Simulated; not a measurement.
# ZnO (zincite): band edges against volume, part 2 of 4

Aim: follow the gap, extrema and masses of ZnO (zincite) with volume.

DFT PBE, scalar-relativistic, plane waves, PAW.

So far, gap on the ground-state mesh (eV): step 2 (run at the given cell) 0.804.

## (5) Curvature at the band edges, V/V0 1.06

The curvature is taken from levels at small steps around each extremum, in 13 directions and at two step lengths.

The input, input.yaml:

```yaml
crystal:
  lattice:
    - [3.3046487679, 0.0, 0.0]
    - [-1.6523243839, 2.8619097836, 0.0]
    - [0.0, 0.0, 5.3347841833]
  atoms:
    - { symbol: Zn, position: [0.3333333333, 0.6666666667, 0.4999601466] }
    - { symbol: Zn, position: [0.6666666667, 0.3333333333, -3.98534e-05] }
    - { symbol: O, position: [0.6666666667, 0.3333333333, 0.3790498534] }
    - { symbol: O, position: [0.3333333333, 0.6666666667, 0.8790498534] }
kpoints:
  mp_grid: { grid: [9, 9, 6] }
hamiltonian:
  xc: pbe
scf:
  occupations: { method: gaussian, width: 0.01 }
  n_extra_bands: 10
output:
  eigenvalues: true
  eigenstates:
    kpoints:
      - [0.0, 0.0, 0.0]
      - [0.004207609, -0.002103805, 0.0]
      - [0.0, 0.003643897, 0.0]
      - [0.0, 0.0, 0.006792458]
      - [0.002975229, 0.001089009, 0.0]
      - [0.002975229, -0.004064239, 0.0]
      - [0.002975229, -0.001487615, 0.004802993]
      - [0.002975229, -0.001487615, -0.004802993]
      [... 98 more points cut here ...]
checkpoint:
  read: start.run
  write: ck
  compress: false
  write_wavefunctions: false
  write_every: 100000
```

Command:

```
> dft run input.yaml --threads 4 --pin off --max-ram 8192MiB --backend cpu --events-out ev --progress --plain --runs-dir out
```

Numbers of over 12 decimals in the logs are rounded to 6 here.

The log of the run:

```text
[...]
Crystal: 4 atoms, lattice volume = 50.454 Å³
Basis set: ecut = 420 eV, 989 PW (Γ)
Bands: 28, of which v1, the nominal top of the filled ones, is band 18 counted from 1 (17 counted from 0)
Symmetry: 12 space group operations
[...]
k-points: 48 of 486 (time reversal used)
[...]
SCF iter   2: F=-7773.682655 eV  HF=-7773.682655 eV  |F-HF|=3.45e-9  |Δ(HF+E_count)|=   7.83e-9  Δρ=4.22e-6  dr2=2.22e-9  ethr=2.27e-11  ⟨swp⟩=4.3  Hψ=4038  notcnv=0
SCF 1 converged in 2 iterations: F = -7773.682655 eV  dr2 = 2.22e-9
[...]
SCF converged after 2 iterations
Free energy (F): -7773.682655 eV
[...]
Internal energy: -7773.682655 eV  (E = F + TS)
E sigma→0 (E₀):  -7773.682655 eV
Fermi energy:    6.734285 eV
[...]
--- Band table (eV; the first three rows and the last of 48) ---
  k-point 0: bands = [... 14 lower, 5.6553, 6.3070, 6.3796, 6.3796, 7.0889, 11.4059, 14.3785, 19.0159, ... 6 higher]
  k-point 1: bands = [... 14 lower, 5.7046, 5.7391, 6.3320, 6.3320, 7.7375, 11.1769, 14.5875, 19.0229, ... 6 higher]
  k-point 2: bands = [... 14 lower, 5.8392, 5.8392, 6.2015, 6.2015, 8.7139, 10.5615, 15.2008, 17.5855, ... 6 higher]
  k-point 47: bands = [... 14 lower, 3.8709, 3.8709, 5.2390, 5.2390, 14.0505, 14.0505, 14.3036, 14.3036, ... 6 higher]
```

Run time: 4.5 s. Hardware: 4 threads of Arm Neoverse V1, shared host; peak memory 0.38 GiB; 17 s of CPU time.

Numbers from this step:

```
gap                             : 0.7093 eV
least direct gap at the extrema : 0.7093 eV
```

Principal masses from central differences at 0.008 and 0.03 1/Å; none where several bands meet, where no mass tensor could be fitted or where the gap at the point is too small for a parabola. Band extrema:

```
      band  point  k1  k2  k3  valleys in the zone  degeneracy  E - E_VBM (eV)  direct gap there (eV)  m1 (m_e)  m2 (m_e)  m3 (m_e)  DOS mass of one valley (m_e)  conductivity mass (m_e)  non-parabolicity (1/eV)
conduction      Γ   0   0   0                    1           1          0.7093                 0.7093      0.13      0.13     0.131                          0.13                     0.13                        -
   valence      Γ   0   0   0                    1           2               0                 0.7093         -         -         -                             -                        -                        -
```

Cartesian directions of the cell. Directional masses, by row:

```
      band  point  branch from the edge  offset from the edge (eV)  m along 100 (m_e)  m along 010 (m_e)  m along 001 (m_e)  m along 110 (m_e)  m along 101 (m_e)  m along 011 (m_e)  m along 111 (m_e)
conduction      Γ                     1                          0               0.13               0.13              0.131               0.13               0.13               0.13               0.13
   valence      Γ                     1                          0               2.74               2.74               3.04               2.74               2.88               2.88               2.83
   valence      Γ                     2                          0              0.143              0.143               3.04              0.143              0.276              0.276              0.211
   valence      Γ                     3                     0.0726               2.21               2.21              0.142               2.21              0.265              0.265              0.375
```

Band alignment, in eV, zero at the valence-band maximum:

```
              energy (eV)
conduction Γ         0.71
   valence Γ         0.00
   valence Γ         0.00
   valence Γ        -0.07
```

At V/V0 = 1.06 the gap is 0.71 eV, from Γ to Γ.

## (6) Another volume, V/V0 1.03

The next volume of the series.

The cell differs from the one that the last finished run ended in (a 3.305 → 3.281 Å, b 3.305 → 3.281 Å, c 5.335 → 5.257 Å).

The input, input.yaml:

```yaml
crystal:
  lattice:
    - [3.2814812997, 0.0, 0.0]
    - [-1.6407406499, 2.8418461676, 0.0]
    - [0.0, 0.0, 5.2572540255]
  atoms:
    - { symbol: Zn, position: [0.3333333333, 0.6666666667, 0.4989844644] }
    - { symbol: Zn, position: [0.6666666667, 0.3333333333, -0.0010155356] }
    - { symbol: O, position: [0.6666666667, 0.3333333333, 0.3800255356] }
    - { symbol: O, position: [0.3333333333, 0.6666666667, 0.8800255356] }
kpoints:
  mp_grid: { grid: [9, 9, 6] }
hamiltonian:
  xc: pbe
scf:
  occupations: { method: gaussian, width: 0.02 }
output:
  forces: true
  stress: true
  eigenvalues: true
relax:
  adjacent_minimum: "off"
  f_tol: 0.001
  max_steps: 60
  cell: { stress_tol: 0.02, fix: [volume] }
```

The log of the run:

```text
[...]
Crystal: 4 atoms, lattice volume = 49.026 Å³
Basis set: ecut = 420 eV, 977 PW (Γ), exchange–correlation on 48×48×72 points (8 copies of the dense FFT grid, shifted against one another)
Bands: 22, of which v1, the nominal top of the filled ones, is band 18 counted from 1 (17 counted from 0)
Symmetry: 12 space group operations
[...]
k-points: 48 of 486 (time reversal used)
[...]
--- Relaxed structure (6 steps of the walk, 6 accepted, 2 SCFs on fresh bases) ---
[...]
cell:  # Å, volume = 49.0263 Å³
    - [3.273362, 2.879609437156291e-11, 0]
    - [-1.636681, 2.834815, 0]
    - [0, 0, 5.283366]
  atoms:
    - { symbol: Zn, position: [0.333333, 0.666667, 0.499960] }
    - { symbol: Zn, position: [0.666667, 0.333333, -4.003997285025838e-5] }
    - { symbol: O, position: [0.666667, 0.333333, 0.379050] }
    - { symbol: O, position: [0.333333, 0.666667, 0.879050] }
[key lines of the parts left out:]
SCF converged after 7 iterations
Free energy (F): -7773.692313 eV
Fermi energy:    7.166436 eV
P = ⅓ Tr σ = 0.7412 GPa (7.412 kbar)
```

The job ended after 12 s (4 threads; peak memory 0.41 GiB).

Step by step:

```
step  energy less that of the first step (eV)  largest force component (eV/Å)  pressure (GPa)  volume (Å³)
   1                                   0.0000                          0.0028            0.73        49.03
   2                                  -0.0004                          0.0077            0.74        49.03
   3                                  -0.0005                          0.0089            0.74        49.03
   4                                  -0.0005                          0.0035            0.74        49.03
   5                                  -0.0006                          0.0000            0.74        49.03
  6*                                  -0.0005                          0.0001            0.74        49.03
   7                                  -0.0005                          0.0000            0.74        49.03
  8*                                  -0.0005                          0.0000            0.74        49.03
```

Relaxation steps marked * repeat the geometry before them on a plane-wave basis chosen anew for their cell, so energy and pressure can jump there.

The run keeps the 12 symmetry operations that it works with, so distortions that break them were not tested.

```
conventional cell, symmetrised  before  after  change
                         a (Å)   3.281  3.273  -0.2 %
                         b (Å)   3.281  3.273  -0.2 %
                         c (Å)   5.257  5.283  +0.5 %
              volume (Å³/atom)   12.26  12.26  -0.0 %
```

The relaxed structure:

```cif
data_structure
_symmetry_space_group_name_H-M 'P 1'
_symmetry_Int_Tables_number 1
_cell_length_a 3.2734
_cell_length_b 3.2734
_cell_length_c 5.2834
_cell_angle_alpha 90.000
_cell_angle_beta 90.000
_cell_angle_gamma 120.000
_cell_volume 49.03
loop_
_atom_site_label
_atom_site_type_symbol
_atom_site_fract_x
_atom_site_fract_y
_atom_site_fract_z
_atom_site_occupancy
Zn1 Zn 0.33333 0.66667 0.49996 1
Zn2 Zn 0.66667 0.33333 0.99996 1
O3 O 0.66667 0.33333 0.37905 1
O4 O 0.33333 0.66667 0.87905 1
```

The cell shrank by 0.0 % in volume. From the first step to the last the energy fell by 0.000 eV, across changes of basis, and the largest move was 0.005 Å (O3 and 3 other atoms alike).

## (7) Bands over the whole zone, V/V0 1.03

The input, input.yaml:

```yaml
crystal:
  lattice:
    - [3.2733622521, 0.0, 0.0]
    - [-1.6366811261, 2.8348148661, 0.0]
    - [0.0, 0.0, 5.2833659115]
  atoms:
    - { symbol: Zn, position: [0.3333333333, 0.6666666667, 0.49995996] }
    - { symbol: Zn, position: [0.6666666667, 0.3333333333, -4.004e-05] }
    - { symbol: O, position: [0.6666666667, 0.3333333333, 0.37905004] }
    - { symbol: O, position: [0.3333333333, 0.6666666667, 0.87905004] }
kpoints:
  mp_grid: { grid: [9, 9, 6] }
  band_path:
    path:
      - [[0.0, 0.0, 0.0], [0.5, 0.0, 0.0], [0.33333333, 0.33333333, 0.0], [0.0, 0.0, 0.0], [0.0, 0.0, 0.5], [0.5, 0.0, 0.5], [0.33333333, 0.33333333, 0.5], [0.0, 0.0, 0.5]]
      - [[0.5, 0.0, 0.5], [0.5, 0.0, 0.0]]
      - [[0.33333333, 0.33333333, 0.5], [0.33333333, 0.33333333, 0.0]]
    npoints: 8
hamiltonian:
  xc: pbe
scf:
  occupations: { method: gaussian, width: 0.01 }
  n_extra_bands: 10
output:
  eigenvalues: true
  boltztrap: { nscf_kmesh: [18, 18, 8] }
checkpoint:
  read: start.run
  write: ck
  compress: false
  write_wavefunctions: false
  write_every: 100000
```

The log of the run:

```text
[...]
Crystal: 4 atoms, lattice volume = 49.026 Å³
Basis set: ecut = 420 eV, 989 PW (Γ)
Bands: 28, of which v1, the nominal top of the filled ones, is band 18 counted from 1 (17 counted from 0)
Symmetry: 12 space group operations
[...]
k-points: 48 of 486 (time reversal used)
[...]
--- Band table (eV; the first three rows and the last of 48) ---
  k-point 0: bands = [... 14 lower, 6.0335, 6.7091, 6.7901, 6.7901, 7.5424, 11.9256, 14.8854, 19.5751, ... 6 higher]
  k-point 1: bands = [... 14 lower, 6.0854, 6.1475, 6.7407, 6.7407, 8.1881, 11.6898, 15.0992, 19.5807, ... 6 higher]
  k-point 2: bands = [... 14 lower, 6.2259, 6.2259, 6.6048, 6.6048, 9.1774, 11.0595, 15.7200, 18.1322, ... 6 higher]
  k-point 47: bands = [... 14 lower, 4.1951, 4.1951, 5.5954, 5.5954, 14.6267, 14.6267, 14.7602, 14.7602, ... 6 higher]
[key lines of the parts left out:]
SCF converged after 2 iterations
Free energy (F): -7773.692431 eV
Fermi energy:    7.166290 eV
```

The job ended after 7.1 s (4 threads; peak memory 0.38 GiB; 27 s of CPU time).

## (8) Effective masses, V/V0 1.03

input.yaml, the sections that differ from step 7:

```yaml
kpoints:
  mp_grid: { grid: [9, 9, 6] }
output:
  eigenvalues: true
  eigenstates:
    kpoints:
      - [0.0, 0.0, 0.0]
      - [0.004167774, -0.002083887, 0.0]
      - [0.0, 0.003609398, 0.0]
      - [0.0, 0.0, 0.00672699]
      - [0.002947061, 0.001078699, 0.0]
      - [0.002947061, -0.004025761, 0.0]
      - [0.002947061, -0.001473531, 0.004756701]
      - [0.002947061, -0.001473531, -0.004756701]
      [... 98 more points cut here ...]
# crystal, hamiltonian, scf, checkpoint: as in step 7
```

The log of the run:

```text
[...]
Crystal: 4 atoms, lattice volume = 49.026 Å³
Basis set: ecut = 420 eV, 989 PW (Γ)
Bands: 28, of which v1, the nominal top of the filled ones, is band 18 counted from 1 (17 counted from 0)
Symmetry: 12 space group operations
[...]
k-points: 48 of 486 (time reversal used)
[...]
--- Band table (eV; the first three rows and the last of 48) ---
  k-point 0: bands = [... 14 lower, 6.0335, 6.7091, 6.7901, 6.7901, 7.5424, 11.9256, 14.8854, 19.5751, ... 6 higher]
  k-point 1: bands = [... 14 lower, 6.0854, 6.1475, 6.7407, 6.7407, 8.1881, 11.6898, 15.0992, 19.5807, ... 6 higher]
  k-point 2: bands = [... 14 lower, 6.2259, 6.2259, 6.6048, 6.6048, 9.1774, 11.0595, 15.7200, 18.1322, ... 6 higher]
  k-point 47: bands = [... 14 lower, 4.1951, 4.1951, 5.5954, 5.5954, 14.6267, 14.6267, 14.7602, 14.7602, ... 6 higher]
[key lines of the parts left out:]
SCF converged after 2 iterations
Free energy (F): -7773.692431 eV
Fermi energy:    7.166290 eV
```

Run time: 4.6 s. Hardware: 4 threads; peak memory 0.38 GiB; 17 s of CPU time.

At V/V0 = 1.03 the gap is 0.75 eV, from Γ to Γ, against 0.71 eV (Γ to Γ) at 1.06.

## (9) Another volume, V/V0 0.97

The next volume of the series.

The cell differs from the one that the last finished run ended in (a 3.273 → 3.216 Å, b 3.273 → 3.216 Å, c 5.283 → 5.153 Å).

The input, input.yaml:

```yaml
crystal:
  lattice:
    - [3.2164843071, 0.0, 0.0]
    - [-1.6082421535, 2.7855571208, 0.0]
    - [0.0, 0.0, 5.1531224855]
  atoms:
    - { symbol: Zn, position: [0.3333333333, 0.6666666667, 0.4989844644] }
    - { symbol: Zn, position: [0.6666666667, 0.3333333333, -0.0010155356] }
    - { symbol: O, position: [0.6666666667, 0.3333333333, 0.3800255356] }
    - { symbol: O, position: [0.3333333333, 0.6666666667, 0.8800255356] }
kpoints:
  mp_grid: { grid: [9, 9, 6] }
hamiltonian:
  xc: pbe
scf:
  occupations: { method: gaussian, width: 0.02 }
output:
  forces: true
  stress: true
  eigenvalues: true
relax:
  adjacent_minimum: "off"
  f_tol: 0.001
  max_steps: 60
  cell: { stress_tol: 0.02, fix: [volume] }
```

The log of the run:

```text
[...]
Crystal: 4 atoms, lattice volume = 46.170 Å³
Basis set: ecut = 420 eV, 929 PW (Γ), exchange–correlation on 48×48×72 points (8 copies of the dense FFT grid, shifted against one another)
Bands: 22, of which v1, the nominal top of the filled ones, is band 18 counted from 1 (17 counted from 0)
Symmetry: 12 space group operations
[...]
k-points: 48 of 486 (time reversal used)
[...]
cell:  # Å, volume = 46.1704 Å³
    - [3.208921, -2.8799640330210173e-11, -4.559023714130526e-19]
    - [-1.604461, 2.779007, 2.8055530548006593e-19]
    - [-7.30400193821014e-19, 0, 5.177442]
  atoms:
    - { symbol: Zn, position: [0.333333, 0.666667, 0.499956] }
    - { symbol: Zn, position: [0.666667, 0.333333, -4.428026957572102e-5] }
    - { symbol: O, position: [0.666667, 0.333333, 0.379054] }
    - { symbol: O, position: [0.333333, 0.666667, 0.879054] }
[key lines of the parts left out:]
SCF converged after 6 iterations
Free energy (F): -7773.602781 eV
Fermi energy:    8.116242 eV
P = ⅓ Tr σ = 9.7873 GPa (97.873 kbar)
```

Elapsed: 11 s, on 4 threads; peak memory 0.41 GiB.

Step by step:

```
step  energy less that of the first step (eV)  largest force component (eV/Å)  pressure (GPa)  volume (Å³)
   1                                   0.0000                          0.0025            9.78        46.17
   2                                  -0.0002                          0.0060            9.78        46.17
   3                                  -0.0004                          0.0112            9.79        46.17
   4                                  -0.0004                          0.0043            9.79        46.17
   5                                  -0.0004                          0.0000            9.79        46.17
  6*                                  -0.0005                          0.0004            9.79        46.17
   7                                  -0.0005                          0.0000            9.79        46.17
  8*                                  -0.0004                          0.0000            9.79        46.17
```

Relaxation steps marked * repeat the geometry before them on a plane-wave basis chosen anew for their cell, so energy and pressure can jump there.

The run keeps the 12 symmetry operations that it works with, so distortions that break them were not tested.

```
conventional cell, symmetrised  before  after  change
                         a (Å)   3.216  3.209  -0.2 %
                         b (Å)   3.216  3.209  -0.2 %
                         c (Å)   5.153  5.177  +0.5 %
              volume (Å³/atom)   11.54  11.54  +0.0 %
```

The relaxed structure:

```cif
data_structure
_symmetry_space_group_name_H-M 'P 1'
_symmetry_Int_Tables_number 1
_cell_length_a 3.2089
_cell_length_b 3.2089
_cell_length_c 5.1774
_cell_angle_alpha 90.000
_cell_angle_beta 90.000
_cell_angle_gamma 120.000
_cell_volume 46.17
loop_
_atom_site_label
_atom_site_type_symbol
_atom_site_fract_x
_atom_site_fract_y
_atom_site_fract_z
_atom_site_occupancy
Zn1 Zn 0.33333 0.66667 0.49996 1
Zn2 Zn 0.66667 0.33333 0.99996 1
O3 O 0.66667 0.33333 0.37905 1
O4 O 0.33333 0.66667 0.87905 1
```

The cell grew by 0.0 % in volume. From the first step to the last the energy fell by 0.000 eV, across changes of basis, and the largest move was 0.005 Å (O3 and 3 other atoms alike).

## (10) Bands over the whole zone, V/V0 0.97

The input, input.yaml:

```yaml
crystal:
  lattice:
    - [3.2089210945, 0.0, 0.0]
    - [-1.6044605472, 2.7790071866, 0.0]
    - [0.0, 0.0, 5.1774422426]
  atoms:
    - { symbol: Zn, position: [0.3333333333, 0.6666666667, 0.4999557197] }
    - { symbol: Zn, position: [0.6666666667, 0.3333333333, -4.42803e-05] }
    - { symbol: O, position: [0.6666666667, 0.3333333333, 0.3790542803] }
    - { symbol: O, position: [0.3333333333, 0.6666666667, 0.8790542803] }
kpoints:
  mp_grid: { grid: [9, 9, 6] }
  band_path:
    path:
      - [[0.0, 0.0, 0.0], [0.5, 0.0, 0.0], [0.33333333, 0.33333333, 0.0], [0.0, 0.0, 0.0], [0.0, 0.0, 0.5], [0.5, 0.0, 0.5], [0.33333333, 0.33333333, 0.5], [0.0, 0.0, 0.5]]
      - [[0.5, 0.0, 0.5], [0.5, 0.0, 0.0]]
      - [[0.33333333, 0.33333333, 0.5], [0.33333333, 0.33333333, 0.0]]
    npoints: 8
hamiltonian:
  xc: pbe
scf:
  occupations: { method: gaussian, width: 0.01 }
  n_extra_bands: 10
output:
  eigenvalues: true
  boltztrap: { nscf_kmesh: [18, 18, 8] }
checkpoint:
  read: start.run
  write: ck
  compress: false
  write_wavefunctions: false
  write_every: 100000
```

The log of the run:

```text
[...]
Crystal: 4 atoms, lattice volume = 46.170 Å³
Basis set: ecut = 420 eV, 917 PW (Γ)
Bands: 28, of which v1, the nominal top of the filled ones, is band 18 counted from 1 (17 counted from 0)
Symmetry: 12 space group operations
[...]
k-points: 48 of 486 (time reversal used)
[...]
--- Band table (eV; the first three rows and the last of 48) ---
  k-point 0: bands = [... 14 lower, 6.8692, 7.5962, 7.6971, 7.6971, 8.5350, 13.0554, 15.9907, 20.7877, ... 6 higher]
  k-point 1: bands = [... 14 lower, 6.9254, 7.0471, 7.6427, 7.6427, 9.1752, 12.8052, 16.2122, 20.7899, ... 6 higher]
  k-point 2: bands = [... 14 lower, 7.0789, 7.0789, 7.4935, 7.4935, 10.1893, 12.1434, 16.8491, 19.3145, ... 6 higher]
  k-point 47: bands = [... 14 lower, 4.9180, 4.9180, 6.3834, 6.3834, 15.7556, 15.7556, 15.8447, 15.8447, ... 6 higher]
[key lines of the parts left out:]
SCF converged after 2 iterations
Free energy (F): -7773.602847 eV
Fermi energy:    8.116105 eV
```

The job ended after 7 s (4 threads; peak memory 0.38 GiB).

Electronic bands along the path, in eV, zero at the Fermi level of the run; v1 is the highest filled band, c1 the lowest empty one:

```
    point     v4     v3     v2     v1    c1    c2
        Γ  -1.25  -0.52  -0.42  -0.42  0.42  4.94
  halfway  -2.14  -1.98  -0.96  -0.83  2.90  6.79
        M  -3.34  -2.78  -1.76  -1.30  5.50  6.50
  halfway  -3.70  -2.88  -2.02  -1.67  6.20  7.11
        K  -3.99  -2.41  -2.41  -2.22  7.25  7.48
  halfway  -2.75  -2.18  -1.10  -1.07  3.49  7.15
        Γ  -1.25  -0.52  -0.42  -0.42  0.42  4.94
  halfway  -1.12  -1.12  -0.54  -0.54  1.55  4.40
        A  -0.83  -0.83  -0.83  -0.83  3.11  3.11
  halfway  -1.79  -1.79  -1.39  -1.39  4.44  4.44
        L  -1.99  -1.99  -1.85  -1.85  5.36  5.36
  halfway  -2.62  -2.62  -1.76  -1.76  6.14  6.14
        H  -3.20  -3.20  -1.73  -1.73  7.64  7.64
  halfway  -1.89  -1.89  -1.67  -1.67  4.83  4.83
        A  -0.83  -0.83  -0.83  -0.83  3.11  3.11
jump to L  -1.99  -1.99  -1.85  -1.85  5.36  5.36
  halfway  -2.74  -2.53  -1.61  -1.50  5.16  6.14
        M  -3.34  -2.78  -1.76  -1.30  5.50  6.50
jump to H  -3.20  -3.20  -1.73  -1.73  7.64  7.64
  halfway  -3.91  -2.51  -2.06  -2.06  7.40  7.55
        K  -3.99  -2.41  -2.41  -2.22  7.25  7.48
```

The path shows a direct gap of 0.84 eV (valence top at Γ, conduction bottom at Γ).

[end of part 2 of 4]

[Launcher and loader lines and one remark on files are left out of these logs.]

[Logs are printed without paths, hosts, clocks, repeated set-up lines and the standing remarks that a program may print on its own settings, such as how far it seeks lower states.]

[Hosts, paths, dates, database ids (printed as entryN), source tags and the programs' standing remarks are cut or masked in the printed files.]
